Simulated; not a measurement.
# V_P (+1) in a 54-atom cell of BP (F-43m), part 2 of 2

Wanted: the geometry of V_P at charge +1 in BP (F-43m), and the states that it brings. We take a cell of 54 host atoms with 1 P taken out.

Plane-wave PAW DFT, r2SCAN; relaxation and single points of a defect supercell at fixed charge in a uniform background.

So far: The starting structure; Geometry, r2SCAN.

**3. Levels and charges at this geometry**

Level of this step: plane-wave PAW DFT, r2SCAN; single point of a charged defect supercell on the structure relaxed with r2SCAN; PAW set soft_1.

This run also reports how far each state near the gap is spread.

The input, qp1.point/input.yaml:

```yaml
crystal:
  checkpoint: "../qp1.relax.run"
  host: checkpoint
total_charge: 1
basis:
  ecutwfc: 500
  xc_grid: 2
hamiltonian:
  xc: r2scan
  pseudopotentials: { kind: paw, paw: { folder: soft_1 } }
kpoints:
  mp_grid: { grid: [2, 2, 2], shift: [0.5, 0.5, 0.5] }
scf:
  occupations: { method: fixed }
  max_iter: 60
output:
  forces: true
  eigenvalues: true
  charged_corrections:
    epsilon: 9.31
    static_epsilon: 9.42
    defect_position: [0.25, 0.583333, 0.583333]
  eigenstates: { localisation: true }
  populations: true
  band_densities: [{ bands: [v1, v1] }, { bands: [c1, c1] }]
  write_density: true
  write_potential: true
  volumetric_format: npy
checkpoint:
  read: "../qp1.relax.run"
  write: "../qp1.point.run"
  compress: false
  write_wavefunctions: false
  write_every: 100000
```

Command:

```
$ dft run input.yaml --threads 4 --pin off --max-ram 7536MiB --backend cpu --events-out ev --progress --plain --runs-dir out
```

Numbers of over 12 decimals in the logs are rounded to 6 here.

What it wrote:

```text
[...]
crystal.checkpoint: the structure is that of <dir>, a `relax` run, at its step 5: its result, under r2scan at a charge of 1 e; 53 atoms read, 0 with a starting moment; crystal.structure_sha256 for this input is
[...]
Crystal: 53 atoms, lattice volume = 630.129 Å³
Basis set: ecut = 500 eV, 16049 PW (Γ), exchange–correlation on 144×144×144 points (8 copies of the dense FFT grid, shifted against one another)
Bands: 158, of which v1, the nominal top of the filled ones, is band 105 counted from 1 (104 counted from 0)
Symmetry: 1 space group operations
[...]
k-points: 4 of 8 (time reversal used)
[...]
SCF iter   1: F=—  HF=-23995.260544 eV  |F-HF|=—  |Δ(HF+E_count)|=         —  Δρ=6.17e-7  dr2=3.33e-9  dr2_τ=4.13e-11  ethr=5.03e-12  ⟨swp⟩=3.0  Hψ=1470  notcnv=0
[...]
SCF iter   2: F=-23995.260544 eV  HF=-23995.260544 eV  |F-HF|=5.53e-10  |Δ(HF+E_count)|=  8.88e-10  Δρ=4.07e-7  dr2=1.48e-9  dr2_τ=1.52e-11  ethr=1.59e-12  ⟨swp⟩=7.8  Hψ=2823  notcnv=0
SCF 1 converged in 2 iterations: F = -23995.260544 eV  dr2 = 1.48e-9
[...]
SCF converged after 2 iterations
Free energy (F): -23995.260544 eV
[...]
Internal energy: -23995.260544 eV  (E = F + TS)
E sigma→0 (E₀):  -23995.260544 eV
Fermi energy:    8.399046 eV
[...]
--- Forces (eV/Å), atoms counted from 1 ---
  atom   1  B      0.00376776    -0.00251721    -0.00400372
  atom   2  P      0.00176358    -0.00021906    -0.00116555
  [... 8 atoms left out ...]
  atom  11  P      0.00183064     0.00163661    -0.00460501
  [... 1 atom left out ...]
  atom  13  P      0.00352945     0.00088244    -0.00128145
  [... 1 atom left out ...]
  atom  15  P      0.00034867    -0.00603552     0.00080171
  atom  16  B      0.00448066    -0.00158079    -0.00265367
  [... 11 atoms left out ...]
  atom  28  B     -0.00046860     0.00141647    -0.00228335
  [... 3 atoms left out ...]
  atom  32  B     -0.00039583    -0.00383642     0.00267474
  [... 1 atom left out ...]
  atom  34  B      0.00038747     0.00099098    -0.00006612
  [... 10 atoms left out ...]
  atom  45  P     -0.00540142     0.00099552     0.00150166
  [... 1 atom left out ...]
  atom  47  P     -0.00055242     0.00419016    -0.00017358
  [... 3 atoms left out ...]
  atom  51  P     -0.00285540     0.00119039     0.00509497
  [... 2 atoms left out ...]
  max |Σ_I F_I| component: 3.98e-3 eV/Å
--- Charged-cell corrections in eV (Makov–Payne, q = +1.000 e, ε = 9.310 of the electrons, 9.420 with the ions) ---
[...]
E_corr1          = +0.260537  (monopole, q²α_M/2εL)
  F Makov-Payne    = n/a  (the rows are of the electrons' constant alone; dft place-levels tells what screens the charge)
[...]
--- Band table (eV) ---
[...]
[... further k-points left out ...]
--- Löwdin populations: 53 sites ---
  site symbol       q [e]
     0      B      3.6202
     1      P      4.2854
  [... 8 atoms left out ...]
    10      P      4.2716
  [... 1 atom left out ...]
    12      P      4.2724
  [... 1 atom left out ...]
    14      P      4.2716
    15      B      3.4482
  [... 11 atoms left out ...]
    27      B      3.4482
  [... 3 atoms left out ...]
    31      B      3.4482
  [... 1 atom left out ...]
    33      B      3.4736
  [... 10 atoms left out ...]
    44      P      4.2721
  [... 1 atom left out ...]
    46      P      4.2724
  [... 3 atoms left out ...]
    50      P      4.2724
  [... 2 atoms left out ...]
  spilling = 0.008566 (of n_electrons = 210.000000)
--- Band densities, each state counted as filled ---
  window                                       electrons  max residual (eV)  cut levels
  bands: [v1, v1]                               2.000000             3.0e-9           1
  bands: [c1, c1]                               2.000000             1.6e-5           0
```

Run time: 20 s. Hardware: 4 threads of Intel Xeon Platinum 8259CL at 2.50GHz (Skylake/Cascade Lake), shared host; peak memory 2.6 GiB; 74 s of CPU time.

States next to the filling edge at the first k-point, on the run's own zero (eigenstates.tsv). The participation number counts the atoms that a state is spread over, of 53; bands count from 0.

```csv
spin,band,energy (eV),occupation,participation,largest share on,share
both,99,7.559,2.00,47.1,B26,0.03
both,100,7.559,2.00,47.1,B10,0.03
both,101,7.652,2.00,27.7,B16,0.09
both,102,7.708,2.00,24.5,B34,0.12
both,103,8.379,2.00,45.6,B9,0.04
both,104,8.379,2.00,45.6,B9,0.04
both,105,10.105,0.00,6.6,B34,0.37
both,106,10.494,0.00,10.8,B28,0.27
both,107,10.494,0.00,10.8,B32,0.21
both,108,10.883,0.00,45.9,B28,0.06
both,109,10.883,0.00,45.9,B16,0.05
```

Under r2SCAN at the first k-point of a 2×2×2 shifted mesh, the highest filled state is spread over 46 of 53 atoms, and the lowest empty one, 1.73 eV above it, is spread over 7 of 53 atoms.

Löwdin populations of the atoms near the centre, and their excess over far atoms of the same element, which can also hold differences between inequivalent host sites (the log counts sites from 0):

```csv
atom,distance from the centre (Å),electrons,excess
B34,2.14,3.474,-0.130
B16,2.15,3.448,-0.155
B32,2.16,3.448,-0.155
B28,2.16,3.448,-0.156
P15,3.19,4.272,-0.015
P51,3.19,4.272,-0.014
P45,3.19,4.272,-0.014
P11,3.19,4.272,-0.015
```

Smooth density of the highest filled band in the ac plane at fractional y = 0.583, through the centre, with atoms of P within 0.45 Å of it.

Ten steps, logarithmic in the rise over the least value, from '_' (0.02 × 1e-2 Å⁻³) to '@' (4.38 × 1e-2 Å⁻³), each cell a mean:
```
==++++++++==++####**++========::--====++**######++::--
----====++==::==++++==----==--....------==++****--..::
::....::::::::--====--::..::::..::--::....::--==------
----::::::----==++**++--::....::====--..__..--==++++==
==++++==++++++++++++**++==::..::======::....--++++++==
**####******######++++**++==::::--====--::::--++++++==
##%%%%%%####%%%%@@%%++++**++==::==++++++==----++++++==
##@@@@%%%%%%%%@@@@@@%%++++**++==++********++++++++++==
**%%@@@@%%%%%%%%@@@@@@##++++++==++######******++======
++##%%%%%%%%%%%%%%@@%%%%**==--::==####******##**--::==
==++**####%%%%%%%%%%%%##**==--::--++**++++++++++==::--
==--==++**##%%%%%%%%####++==::--++======----------====
==--::--++**##%%@@%%%%**++--::--++++==--........::==++
++==::..--++##%%@@@@%%##++--..::==++++==::..____..--++
++++==--::==**##%%@@%%##**==::..--++**++==::..____::==
==++++++====++**######**++==--::--==++++++==--::____::
::====++++==--================::::----========--..____
__..::--====::::==++++++++++++::..::::::----==--..____
..____..::==++====++++++++++++--++++==::....::::..::::
--..____::==******++========--==**##**==::____..::====
==::..__::--++****++==::::::::--**####++--..____::====
++--::..::==++******==::......::++******==--::....--==
++++==----==****##**++--::....::==++****++++++--..::==
++**++++====**####**++====----::--==++****####**--::--
```
Columns run along a (9.6 Å), rows up along c (9.6 Å). Atoms in or near the plane, at fractional coordinates: P at (0.25, 0.25), P at (0.25, 0.92), P at (0.58, 0.25), P at (0.58, 0.58), P at (0.58, 0.92), P at (0.92, 0.25), P at (0.92, 0.58), P at (0.92, 0.92).

Smooth density of the lowest empty band in the ac plane at fractional y = 0.583, through the centre, with atoms of P within 0.45 Å of it.

Ten steps, logarithmic in the rise over the least value, from '_' (0.000 Å⁻³) to '@' (0.063 Å⁻³), each cell a mean:
```
----::::::::++******++--::....__..::::==++++++++::----
::............==++==--::......____......::----==::..::
::..____..::------==--::__________________::--++==::::
++==--::::==++++==++==--::..____....______::==++++----
****++==--==****++==++++==::..__..::..____::==++++----
##%%##**====**####**==++++==::..::------....--++++==--
%%@@@@##++==**%%@@%%**==++++==::--++++++==::--++++==--
%%@@@@%%**++++##%%@@@@**==++====++********++====++==--
##@@@@%%##++==++##%%@@%%**====--++************++====--
++##%%####++====++**######**==::==**************--::--
==++******++++====++++****++==::..==++======++++==..::
::--====++++++****++++======--....::::::::::------::::
::::::::==++**##%%####++==::..__..::::..______....::--
----::..--++**%%@@@@%%##++==..__..::--::..________..::
------::::==**##@@@@@@%%##++--__..------::..________::
::------::::==**##%%%%%%##++==..::------::..________..
....::----::----==========----::::----::....______....
______..::::..::============--::..::::..______________
________::==++====++++++++++++==----::..______________
________::==****++======++++++====++++--::____________
..______..--++****++::::------::--++**++==::..______..
......__..--==******==..__......--++**##**==::______..
::--::....--++******++--..______::==**####**==::__..::
------::::--++******++==::..____..--++**##**++==..::--
```
Columns run along a (9.6 Å), rows up along c (9.6 Å). Atoms in or near the plane, at fractional coordinates: P at (0.25, 0.25), P at (0.25, 0.92), P at (0.58, 0.25), P at (0.58, 0.58), P at (0.58, 0.92), P at (0.92, 0.25), P at (0.92, 0.58), P at (0.92, 0.92).

Electrostatic potential energy in the ac plane at fractional y = 0.583, through the centre, with atoms of P within 0.45 Å of it. With pseudopotentials it is smooth inside the atoms' cores, unlike the true potential.

Ten even steps from '0' (-40 eV) to '9' (13 eV), each cell a mean:
```
888850026878851026878851026
689850002789861002689861001
489983000589984000489984000
589998422589998522589998522
789999877789999877789999877
889999998889999988889999988
789999998778888887678988887
778999999877875578667875577
889999999988851026888851026
689999999999851002789861001
489999999999984000589984000
589999999999997522589998522
789999999999999877789999877
889999999999999988889999988
678888898889988887678988888
667864578778865578667875578
878850026778851026878851026
789860002688861002689861001
589984000589984000489984000
589998522589998522589998522
789999877789999877789999877
889999988889999988889999988
678988887678988887678988887
667875578667875578667875578
```
Columns run along a (9.6 Å; values clipped at the 3rd and 97th percentile), rows up along c (9.6 Å). Atoms in or near the plane, at fractional coordinates: P at (0.25, 0.25), P at (0.25, 0.92), P at (0.58, 0.25), P at (0.58, 0.58), P at (0.58, 0.92), P at (0.92, 0.25), P at (0.92, 0.58), P at (0.92, 0.92).

From the caveats of place-levels on the r2SCAN run of this state at a 2×2×2 shifted mesh, each cut to its opening words:

- charge +1: its alignment with the host at atomic sites is doubtful: the mean over the far sites moves by -0.2239 eV from their farther parts to their nearer, more than [...]

**4. Outcome**

| Quantity | Value |
| --- | --- |
| charge | +1 |
| total moment | none, the run has no spin polarisation |
| energy gained in the first finished relaxation of this state as set up | 1.99 eV, from the randomly displaced start |
| largest displacement from the ideal sites | 0.19 Å |
| atoms nearest to the centre | B 2.14, B 2.15, B 2.16, B 2.16, P 3.19, P 3.19, P 3.19, P 3.19, P 3.19, P 3.20, P 3.20, P 3.20, P 3.20, P 3.20 Å |
| correction by place-levels, image charge and alignment (r2SCAN) | -0.23 eV |
| highest filled state at the first k-point | spread over 46 of 53 atoms |
| lowest empty state at the first k-point | 1.73 eV above it, spread over 7 of 53 atoms |

At charge +1 the cell relaxes by 1.99 eV from its start (a figure that depends in part on that start) in its first finished relaxation; after the last one (r2SCAN) atoms stand up to 0.19 Å from the ideal sites; at the first k-point the highest filled state is spread over 46 of 53 atoms and the lowest empty one lies 1.73 eV above it. place-levels (r2SCAN) holds charge +1 at 0 μB, and puts (+2/+1) at -0.17 eV (with band filling) (no change of the lowest state) and (+1/0) at 0.60 eV above the valence top, with a gap of 1.41 eV. The energy fell by 1.991 eV from the randomly displaced start; against the sites as typed, B28 ends farthest off, by 0.19 Å, once the mean shift is taken out. Against a neutral run at the same places, place-levels reads the difference in charge as narrow (1.25 Å where it is widest against the cell, wide from 1.36 Å); the carrier so read can be that of either run. Keep in mind: r2SCAN makes the gap too small and tends to spread out bound carriers.

[Logs are printed without paths, hosts, clocks, repeated set-up lines and the standing remarks that a program may print on its own settings, such as how far it seeks lower states.]

[Hosts, paths, dates, database ids (printed as entryN), source tags and the programs' standing remarks are cut or masked in the printed files.]

[A defect's name tells the site on which it was built; relaxed atoms can leave that site.]

[For some hosts the program warned that the k-mesh of the response run may be too coarse for force constants and the static dielectric constant; such warnings are not shown here.]
